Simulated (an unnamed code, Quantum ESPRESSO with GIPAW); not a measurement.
# From a shielding tensor to span, skew and asymmetry: 1H in NaOH

A GIPAW calculation (PBEsol, plane-wave PAW, Quantum ESPRESSO with GIPAW in a patched development version; no macroscopic shape term) gives this shielding tensor, in ppm and Cartesian axes, for one H site of NaOH (atom 9; bound to O, H bond to O at 2.39 Å; site symmetry m):

```
     28.144       -6.868        0.000
     -6.578       22.832        0.000
      0.000        0.000       16.112
```

The cell is the Pbcm form of a database entry, atoms relaxed, static and at 0 K.

To turn shieldings into shifts, lines fitted to measured solids are used. 1H: δ = (29.97 − σ) / 1.233, zero at TMS, fitted to 10 measured values, from Ca(BH4)2, Ca(OH)2, CsH2PO4, LiBH4, LiH, MgH2, NaH and NH4H2PO4, with a scatter of 0.56 ppm r.m.s. (this compound left out), with σ taken with the shape term of a sphere (8.2 ppm here). Kinds of site that fitted badly were split off after the misses were seen, so the scatter is that of the points kept.

**Task.** Find the isotropic shielding, the principal values, span and skew, and the reduced anisotropy and asymmetry, and turn them into shifts.

1. The isotropic value is a third of the trace: (28.144 + 22.832 + 16.112) / 3 = 22.36 ppm.

2. Line positions depend to first order on the symmetric part alone, (σ + σᵀ)/2. The antisymmetric part, at most 0.15 ppm here, drops out. Less the isotropic value, the symmetric part is

```
      5.781       -6.723        0.000
     -6.723        0.469        0.000
      0.000        0.000       -6.251
```

3. For this traceless matrix D, let p = tr(D²)/6 = 27.19 and q = det(D)/2 = 132.8. With φ = arccos(q / p^(3/2)) / 3 = 6.83°, the eigenvalues are 2√p cos(φ + 120°·m): 10.35, -4.10 and -6.25. So σ11 = 16.11, σ22 = 18.26 and σ33 = 32.72 ppm.

4. Span Ω = σ33 − σ11 = 16.60 ppm. Skew κ = 3(σ_iso − σ22)/Ω = 0.74.

5. In the Haeberlen order, zz is the value farthest from σ_iso (32.72), yy the nearest (18.26). The reduced anisotropy is σ_zz − σ_iso = 10.35 ppm and η = (σ_yy − σ_xx)/(σ_zz − σ_iso) = 0.21.

6. On the shift scale δ = (29.97 − σ − 8.15) / 1.233: δ_iso = -0.44 ppm, δ11 = 4.63, δ22 = 2.89, δ33 = -8.84 ppm. From the shielding alone, a static powder pattern of a rigid site has its edges at δ11 and δ33 and its peak at δ22; dipolar couplings among these abundant spins would blur it. The line's scatter, 0.56 ppm, is the least error to expect on δ_iso. The slope was fitted to isotropic values, so its use on principal values is an assumption. The sphere's term is a rough estimate taken as isotropic; its anisotropy can move the principal values by a few ppm, most in hexagonal and trigonal cells, where this build's susceptibility is unreliable.

Measured cost of this study's runs, whether or not they are used above (PBEsol, NaHO, 12 atoms, k-mesh 6×3×3, cutoff 75 Ry), all on 4 MPI ranks of Arm Neoverse V2, shared host:

| program | run | wall time |
| --- | --- | --- |
| Quantum ESPRESSO's pw.x | SCF | 35 s |
| Quantum ESPRESSO's gipaw.x | NMR shieldings | 6.8 min |

Each time is that of one step. Some steps read the files of earlier runs, which need not all be listed here.

[Banner, clock, file and message-heading lines were taken out of the pw.x and gipaw.x logs.]

[Logs are printed without paths, hosts, clocks, repeated set-up lines and the standing remarks that a program may print on its own settings, such as how far it seeks lower states.]

[Hosts, paths, dates, database ids (printed as entryN), source tags and the programs' standing remarks are cut or masked in the printed files.]

[This study's Quantum ESPRESSO runs used a patched development version (8.0dev).]
